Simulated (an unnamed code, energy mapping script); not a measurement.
# EuO: J from the energies of magnetic orders

Aim: the exchange couplings of EuO from the energies of a few collinear orders, and the ordering temperature that they give.

Program: the unnamed code. Level of theory: PBEsol; plane waves, collinear spin, no spin–orbit coupling. Results are calculated unless marked as measured.

The experiments to compare with:

For EuO (bulk crystal), “Measurements of thermodynamic and transport properties of EuC2: a low-temperature analogue of EuO” (2011, arxiv:1103.0980) quotes earlier work: ordering temperature (Curie temperature, quoted) 69 K [literature value quoted in passing, without reference or sample details].

This is a report of a sequence of runs, with most program output left out.

In doubt: warnings of the run leave room for a lower electronic state (steps 3, 5, 7, 9, 11), so energies may not be the lowest and differences between runs may mislead.

### 1. The starting structure

Symmetry: Fm-3m, No. 225, cubic system. Conventional cell: a = 5.144 Å, b = 5.144 Å, c = 5.144 Å, α = 90.00°, β = 90.00°, γ = 90.00°. Eu has 6 O at 2.57 Å nearest. Nearest to O lie 6 Eu at 2.57 Å. Farther neighbours and most contacts between anions are not listed.

As a file:

```cif
data_structure
_symmetry_space_group_name_H-M 'P 1'
_symmetry_Int_Tables_number 1
_cell_length_a 3.6373
_cell_length_b 3.6373
_cell_length_c 3.6373
_cell_angle_alpha 60.000
_cell_angle_beta 60.000
_cell_angle_gamma 60.000
_cell_volume 34.03
loop_
_atom_site_label
_atom_site_type_symbol
_atom_site_fract_x
_atom_site_fract_y
_atom_site_fract_z
_atom_site_occupancy
Eu1 Eu 0.00000 0.00000 0.00000 1
O2 O 0.50000 0.50000 0.50000 1
```

No correction acts on the open shell here, which makes this the cheap baseline.

### 2. Parallel start in cell A (4 atoms)

Each cell gets its own parallel run on the same mesh, so that most of the mesh error cancels in the differences.

Contents of input.yaml:

```yaml
crystal:
  lattice:
    - [0.0, -2.57195, -2.57195]
    - [-2.57195, 0.0, -2.57195]
    - [2.57195, 2.57195, -5.1439]
  atoms:
    - { symbol: Eu, position: [0.5, 0.5, 0.5], spin: 7.0 }
    - { symbol: Eu, position: [0.0, 0.0, 0.0], spin: 7.0 }
    - { symbol: O, position: [0.75, 0.75, 0.75] }
    - { symbol: O, position: [0.25, 0.25, 0.25] }
magnetization:
  spin_polarized: true
kpoints:
  mp_grid: { grid: [8, 8, 8] }
hamiltonian:
  xc: pbesol
scf:
  occupations: { method: fermi_dirac, width: 0.05 }
output:
  eigenvalues: true
```

Command:

```console
$ dft run input.yaml --threads 4 --pin off --max-ram 8192MiB --backend cpu --events-out ev --progress --plain --runs-dir out
```

Run time: 8.8 s. Hardware: 4 threads of Arm Neoverse V1, shared host; peak memory 0.56 GiB; 32 s of CPU time.

Spin moment in the sphere by atom:

| atom | spin moment in the sphere (μB) |
| --- | --- |
| Eu1 | 6.60 |
| Eu2 | 6.60 |
| O3 | -0.08 |
| O4 | -0.08 |

The run ends ferromagnetic.

### 3. Order 2: compensated +−, cell A of 4 atoms

This order reverses 6 of the 12 neighbours at 3.64 Å, 6 of the 6 neighbours at 5.14 Å and 12 of the 24 neighbours at 6.30 Å, counted for an average magnetic atom.

input.yaml, as its differences from that of step 2:

```diff
@@ -7,3 +7,3 @@
     - { symbol: Eu, position: [0.5, 0.5, 0.5], spin: 7.0 }
-    - { symbol: Eu, position: [0.0, 0.0, 0.0], spin: 7.0 }
+    - { symbol: Eu, position: [0.0, 0.0, 0.0], spin: -7.0 }
     - { symbol: O, position: [0.75, 0.75, 0.75] }
```

Wall time 8.7 s (4 threads); peak memory 0.58 GiB; 33 s of CPU time.

Spin moment in the sphere by atom:

| atom | spin moment in the sphere (μB) |
| --- | --- |
| Eu1 | 6.55 |
| Eu2 | -6.55 |
| O3 | 0.00 |
| O4 | 0.00 |

The run ends antiferromagnetic, 46.41 meV a magnetic atom above the parallel order of its cell (energies taken at zero occupation width, not the printed F).

### 4. Run 3 (parallel; cell B, 4 atoms)

A new cell needs its own zero of energy.

This run holds the same structure in another cell (c 6.300 → 5.144 Å, α 73.2 → 90.0°, β 73.2 → 90.0°, γ 60.0 → 90.0°).

input.yaml, the sections that differ from step 3:

```yaml
crystal:
  lattice:
    - [0.0, -2.57195, -2.57195]
    - [0.0, 2.57195, -2.57195]
    - [5.1439, 0.0, 0.0]
  atoms:
    - { symbol: Eu, position: [0.5, 0.5, 0.5], spin: 7.0 }
    - { symbol: Eu, position: [0.0, 0.0, 0.0], spin: 7.0 }
    - { symbol: O, position: [0.5, 0.5, 0.0] }
    - { symbol: O, position: [0.0, 0.0, 0.5] }
kpoints:
  mp_grid: { grid: [7, 7, 5] }
# magnetization, hamiltonian, scf, output: as in step 3
```

It took 4.5 s on 4 threads; peak memory 0.47 GiB; 15 s of CPU time.

The run ends ferromagnetic. For each magnetic atom its energy differs from the parallel run of the first cell by -0.41 meV, an error that one common reference would have brought in.

### 5. Compensated +− start in cell B (4 atoms)

This order reverses 8 of the 12 neighbours at 3.64 Å, 0 of the 6 neighbours at 5.14 Å and 16 of the 24 neighbours at 6.30 Å, counted for an average magnetic atom.

input.yaml, as its differences from that of step 4:

```diff
@@ -7,3 +7,3 @@
     - { symbol: Eu, position: [0.5, 0.5, 0.5], spin: 7.0 }
-    - { symbol: Eu, position: [0.0, 0.0, 0.0], spin: 7.0 }
+    - { symbol: Eu, position: [0.0, 0.0, 0.0], spin: -7.0 }
     - { symbol: O, position: [0.5, 0.5, 0.0] }
```

It took 5.2 s on 4 threads; peak memory 0.48 GiB.

The run ends antiferromagnetic, 41.26 meV a magnetic atom above the parallel order of its cell (energies taken at zero occupation width, not the printed F).

### 6. Order 5: parallel, cell C of 6 atoms

input.yaml, the sections that differ from step 5:

```yaml
crystal:
  lattice:
    - [0.0, 2.57195, 2.57195]
    - [0.0, 2.57195, -2.57195]
    - [-7.71585, -2.57195, 0.0]
  atoms:
    - { symbol: Eu, position: [0.0, 0.0, 0.0], spin: 7.0 }
    - { symbol: Eu, position: [0.333333333, 0.333333333, 0.666666667], spin: 7.0 }
    - { symbol: Eu, position: [0.666666667, 0.666666667, 0.333333333], spin: 7.0 }
    - { symbol: O, position: [0.833333333, 0.833333333, 0.666666667] }
    - { symbol: O, position: [0.166666667, 0.166666667, 0.333333333] }
    - { symbol: O, position: [0.5, 0.5, 0.0] }
kpoints:
  mp_grid: { grid: [7, 7, 7] }
# magnetization, hamiltonian, scf, output: as in step 5
```

Run time: 14 s. Hardware: 4 threads; peak memory 0.67 GiB; 50 s of CPU time.

The run ends ferromagnetic. For each magnetic atom its energy differs from the parallel run of the first cell by -0.11 meV, an error that one common reference would have brought in.

### 7. Run 6 (uncompensated ++−; cell C, 6 atoms)

This order reverses 5.33 of the 12 neighbours at 3.64 Å, 1.33 of the 6 neighbours at 5.14 Å and 16 of the 24 neighbours at 6.30 Å, counted for an average magnetic atom.

input.yaml, as its differences from that of step 6:

```diff
@@ -8,3 +8,3 @@
     - { symbol: Eu, position: [0.333333333, 0.333333333, 0.666666667], spin: 7.0 }
-    - { symbol: Eu, position: [0.666666667, 0.666666667, 0.333333333], spin: 7.0 }
+    - { symbol: Eu, position: [0.666666667, 0.666666667, 0.333333333], spin: -7.0 }
     - { symbol: O, position: [0.833333333, 0.833333333, 0.666666667] }
```

It took 17 s on 4 threads; peak memory 0.68 GiB.

The run ends ferrimagnetic, 28.77 meV a magnetic atom above the parallel order of its cell (energies taken at zero occupation width, not the printed F).

### 8. Run 7 (parallel; cell D, 6 atoms)

This run holds the same structure in another cell (b 3.637 → 5.144 Å, c 8.133 → 6.300 Å, α 102.9 → 114.1°, β 102.9 → 106.8°).

input.yaml, the sections that differ from step 7:

```yaml
crystal:
  lattice:
    - [0.0, -2.57195, -2.57195]
    - [-5.1439, 0.0, 0.0]
    - [2.57195, 5.1439, -2.57195]
  atoms:
    - { symbol: Eu, position: [0.666666667, 0.666666667, 0.333333333], spin: 7.0 }
    - { symbol: Eu, position: [0.333333333, 0.333333333, 0.666666667], spin: 7.0 }
    - { symbol: Eu, position: [0.0, 0.0, 0.0], spin: 7.0 }
    - { symbol: O, position: [0.666666667, 0.166666667, 0.333333333] }
    - { symbol: O, position: [0.333333333, 0.833333333, 0.666666667] }
    - { symbol: O, position: [0.0, 0.5, 0.0] }
kpoints:
  mp_grid: { grid: [8, 8, 8] }
# magnetization, hamiltonian, scf, output: as in step 7
```

The job ended after 31 s (4 threads; peak memory 0.94 GiB).

The run ends ferromagnetic. For each magnetic atom its energy differs from the parallel run of the first cell by 0.26 meV, an error that one common reference would have brought in.

### 9. Run 8 (uncompensated ++−; cell D, 6 atoms)

This order reverses 6.67 of the 12 neighbours at 3.64 Å, 2.67 of the 6 neighbours at 5.14 Å and 8 of the 24 neighbours at 6.30 Å, counted for an average magnetic atom.

input.yaml, as its differences from that of step 8:

```diff
@@ -8,3 +8,3 @@
     - { symbol: Eu, position: [0.333333333, 0.333333333, 0.666666667], spin: 7.0 }
-    - { symbol: Eu, position: [0.0, 0.0, 0.0], spin: 7.0 }
+    - { symbol: Eu, position: [0.0, 0.0, 0.0], spin: -7.0 }
     - { symbol: O, position: [0.666666667, 0.166666667, 0.333333333] }
```

Run time: 35 s. Hardware: 4 threads; peak memory 0.98 GiB; 2.2 min of CPU time.

The run ends ferrimagnetic, 44.01 meV a magnetic atom above the parallel order of its cell (energies taken at zero occupation width, not the printed F).

### 10. Parallel start in cell E (6 atoms)

This run holds the same structure in another cell (b 5.144 → 3.637 Å, c 6.300 → 8.909 Å, α 114.1 → 90.0°, β 106.8 → 90.0°, γ 90.0 → 120.0°).

Contents of input.yaml:

```yaml
crystal:
  lattice:
    - [0.0, 2.57195, 2.57195]
    - [-2.57195, 0.0, -2.57195]
    - [-5.1439, -5.1439, 5.1439]
  atoms:
    - { symbol: Eu, position: [0.0, 0.0, 0.0], spin: 7.0 }
    - { symbol: Eu, position: [0.333333333, 0.666666667, 0.666666667], spin: 7.0 }
    - { symbol: Eu, position: [0.666666667, 0.333333333, 0.333333333], spin: 7.0 }
    - { symbol: O, position: [0.666666667, 0.333333333, 0.833333333] }
    - { symbol: O, position: [0.0, 0.0, 0.5] }
    - { symbol: O, position: [0.333333333, 0.666666667, 0.166666667] }
magnetization:
  spin_polarized: true
kpoints:
  mp_grid: { grid: [8, 8, 3] }
hamiltonian:
  xc: pbesol
scf:
  occupations: { method: fermi_dirac, width: 0.05 }
output:
  eigenvalues: true
```

It took 8.9 s on 4 threads; peak memory 0.6 GiB; 33 s of CPU time.

The run ends ferromagnetic. For each magnetic atom its energy differs from the parallel run of the first cell by 0.59 meV, an error that one common reference would have brought in.

### 11. Run 10 (uncompensated ++−; cell E, 6 atoms)

This order reverses 4 of the 12 neighbours at 3.64 Å, 4 of the 6 neighbours at 5.14 Å and 12 of the 24 neighbours at 6.30 Å, counted for an average magnetic atom.

input.yaml, as its differences from that of step 10:

```diff
@@ -8,3 +8,3 @@
     - { symbol: Eu, position: [0.333333333, 0.666666667, 0.666666667], spin: 7.0 }
-    - { symbol: Eu, position: [0.666666667, 0.333333333, 0.333333333], spin: 7.0 }
+    - { symbol: Eu, position: [0.666666667, 0.333333333, 0.333333333], spin: -7.0 }
     - { symbol: O, position: [0.666666667, 0.333333333, 0.833333333] }
```

It took 11 s on 4 threads; peak memory 0.61 GiB; 40 s of CPU time.

The run ends ferrimagnetic, 27.14 meV a magnetic atom above the parallel order of its cell (energies taken at zero occupation width, not the printed F).

### 12. From energies to couplings

Each energy difference is a sum of couplings weighted by the pairs that the order reverses. A few near shells are fitted to the differences by least squares. Energies are those extrapolated to zero occupation width, not the free energies F.

The orders that converged (zero: parallel moments in the same cell):

| order | atoms | energy (meV a magnetic atom) | moments (μB) | moments kept as typed | opposed neighbours at 3.64, 5.14, 6.30 Å |
| --- | --- | --- | --- | --- | --- |
| parallel in cell A | 4 | 0.00 | 6.60 | yes | 0, 0, 0 |
| compensated +− in cell A | 4 | 46.41 | 6.55 | yes | 6, 6, 12 |
| parallel in cell B | 4 | 0.00 | 6.60 | yes | 0, 0, 0 |
| compensated +− in cell B | 4 | 41.26 | 6.54 | yes | 8, 0, 16 |
| parallel in cell C | 6 | 0.00 | 6.60 | yes | 0, 0, 0 |
| uncompensated ++− in cell C | 6 | 28.77 | 6.54 to 6.57 | yes | 5.33, 1.33, 16 |
| parallel in cell D | 6 | 0.00 | 6.60 | yes | 0, 0, 0 |
| uncompensated ++− in cell D | 6 | 44.01 | 6.52 to 6.56 | yes | 6.67, 2.67, 8 |
| parallel in cell E | 6 | 0.00 | 6.61 | yes | 0, 0, 0 |
| uncompensated ++− in cell E | 6 | 27.14 | 6.54 to 6.57 | yes | 4, 4, 12 |

Fitted to E = −Σ J e·e over ordered pairs of unit vectors (J > 0 favours parallel moments):

| pair | distance (Å) | neighbours | J (meV) |
| --- | --- | --- | --- |
| Eu–Eu | 3.64 | 12 | 3.16 |
| Eu–Eu | 5.14 | 6 | 1.22 |
| Eu–Eu | 6.30 | 24 | -0.278 |
| Eu–Eu | 7.28 | 12 | -0.0128 |

Adding the shell at 8.13 Å gives 3.3, 1.3, -0.26, -0.036 and -0.090 meV and a mean-field temperature of 296 K, an exact solve that tests nothing.

In mean field these couplings order at 297 K, at q = 0 (the pattern repeats with the chemical cell).

### 13. Monte Carlo

Mean field ignores fluctuations and overstates the ordering temperature, so the model is also sampled. The heat capacity peaks where order sets in.

Classical unit spins with these couplings on 8×8×8 copies of a cell that holds the lowest order (512 spins), heat-bath sweeps, cooled from random directions, 831 sweeps to settle and 2493 measured at each temperature, averaged over 4 runs.

| T (K) | order along the lowest pattern | net moment | heat capacity (k_B a spin) |
| --- | --- | --- | --- |
| 35.7 | 0.95 | 0.95 | 1.00 |
| 61.0 | 0.91 | 0.91 | 1.04 |
| 99.0 | 0.84 | 0.84 | 1.20 |
| 124 | 0.79 | 0.79 | 1.29 |
| 150 | 0.73 | 0.73 | 1.37 |
| 188 | 0.61 | 0.61 | 1.71 |
| 213 | 0.49 | 0.49 | 2.10 |
| 226 | 0.40 | 0.40 | 2.18 |
| 238 | 0.29 | 0.29 | 1.75 |
| 264 | 0.16 | 0.16 | 0.76 |
| 302 | 0.11 | 0.11 | 0.39 |
| 327 | 0.09 | 0.09 | 0.28 |

The smoothed heat capacity peaks at 219 K.

### 14. Beside the first set of runs

The first set of orders, under PBE+U (6 eV), took 15 min of CPU time summed over its finished orders (seed run apart), these 8.8 min.

| quantity | this set | first set |
| --- | --- | --- |
| J at 3.64 Å, meV | 3.16 | 1.30 |
| J at 5.14 Å, meV | 1.22 | 0.382 |
| J at 6.30 Å, meV | -0.278 | 0.00288 |
| J at 7.28 Å, meV | -0.0128 | 0.0156 |
| ordering temperature, mean field, K | 297 | 140 |
| heat-capacity peak, Monte Carlo, K | 219 | 109 |

The coupling that led in the first set goes from 1.30 to 3.16 meV.

### 15. Outcome

```json
{
 "lowest order tried": "parallel",
 "largest fitted value, Eu–Eu at 3.64 Å": "3.16 meV",
 "ordering temperature, mean field": "297 K",
 "heat-capacity peak, Monte Carlo": "219 K"
}
```

Of the orders tried, EuO prefers parallel moments under PBEsol, and the heat capacity of the fitted model peaks near 219 K (Monte Carlo, classical spins). The coupling at 3.64 Å is 2.4 times that of the first set, at 0.60 times the CPU time. The largest fitted coupling is the Eu–Eu pair at 3.64 Å, ferromagnetic at 3.2 meV, across a ligand at about 90°. The orders also reverse pairs at 8.13 Å, which are not fitted, so the fitted values hold their part too. With 5 differences for 4 couplings the fit misses by 1.1 meV at most, a small part of the spread. In the fitted orders moments change by up to 1.2 % against the parallel run of the same cell, so their size stays put. Every order is gapless on its mesh at this level. In a metal exchange reaches farther, and a short model of fixed moments is less apt; where the compound is in fact an insulator, these couplings come from a wrongly metallic state. Monte Carlo puts the peak at 0.74 of the mean-field temperature, since mean field leaves out fluctuations. In tests on simple cubic and body-centred models such peaks lay 5 to 6 % under the bulk value.

Calculation against experiment:

```
                             quantity  measured  PBEsol, Monte Carlo
ordering temperature (spin model) (K)        69       219 (+217.8 %)
```

Measured values from arxiv:1103.0980 (2011).

Verdict: The ordering temperature is off by +217.8 %. No cell relaxation is part of this session.

[Logs and program files are shortened in this print: banners, set-up blocks, solver, clock and traceback lines can be left out without a mark of their own.]

[Logs are printed without paths, hosts, clocks, repeated set-up lines and the standing remarks that a program may print on its own settings, such as how far it seeks lower states.]

[Hosts, paths, dates, database ids (printed as entryN), source tags and the programs' standing remarks are cut or masked in the printed files.]

[Where a cell is said to come from a database of computed structures, the database is the Materials Project.]
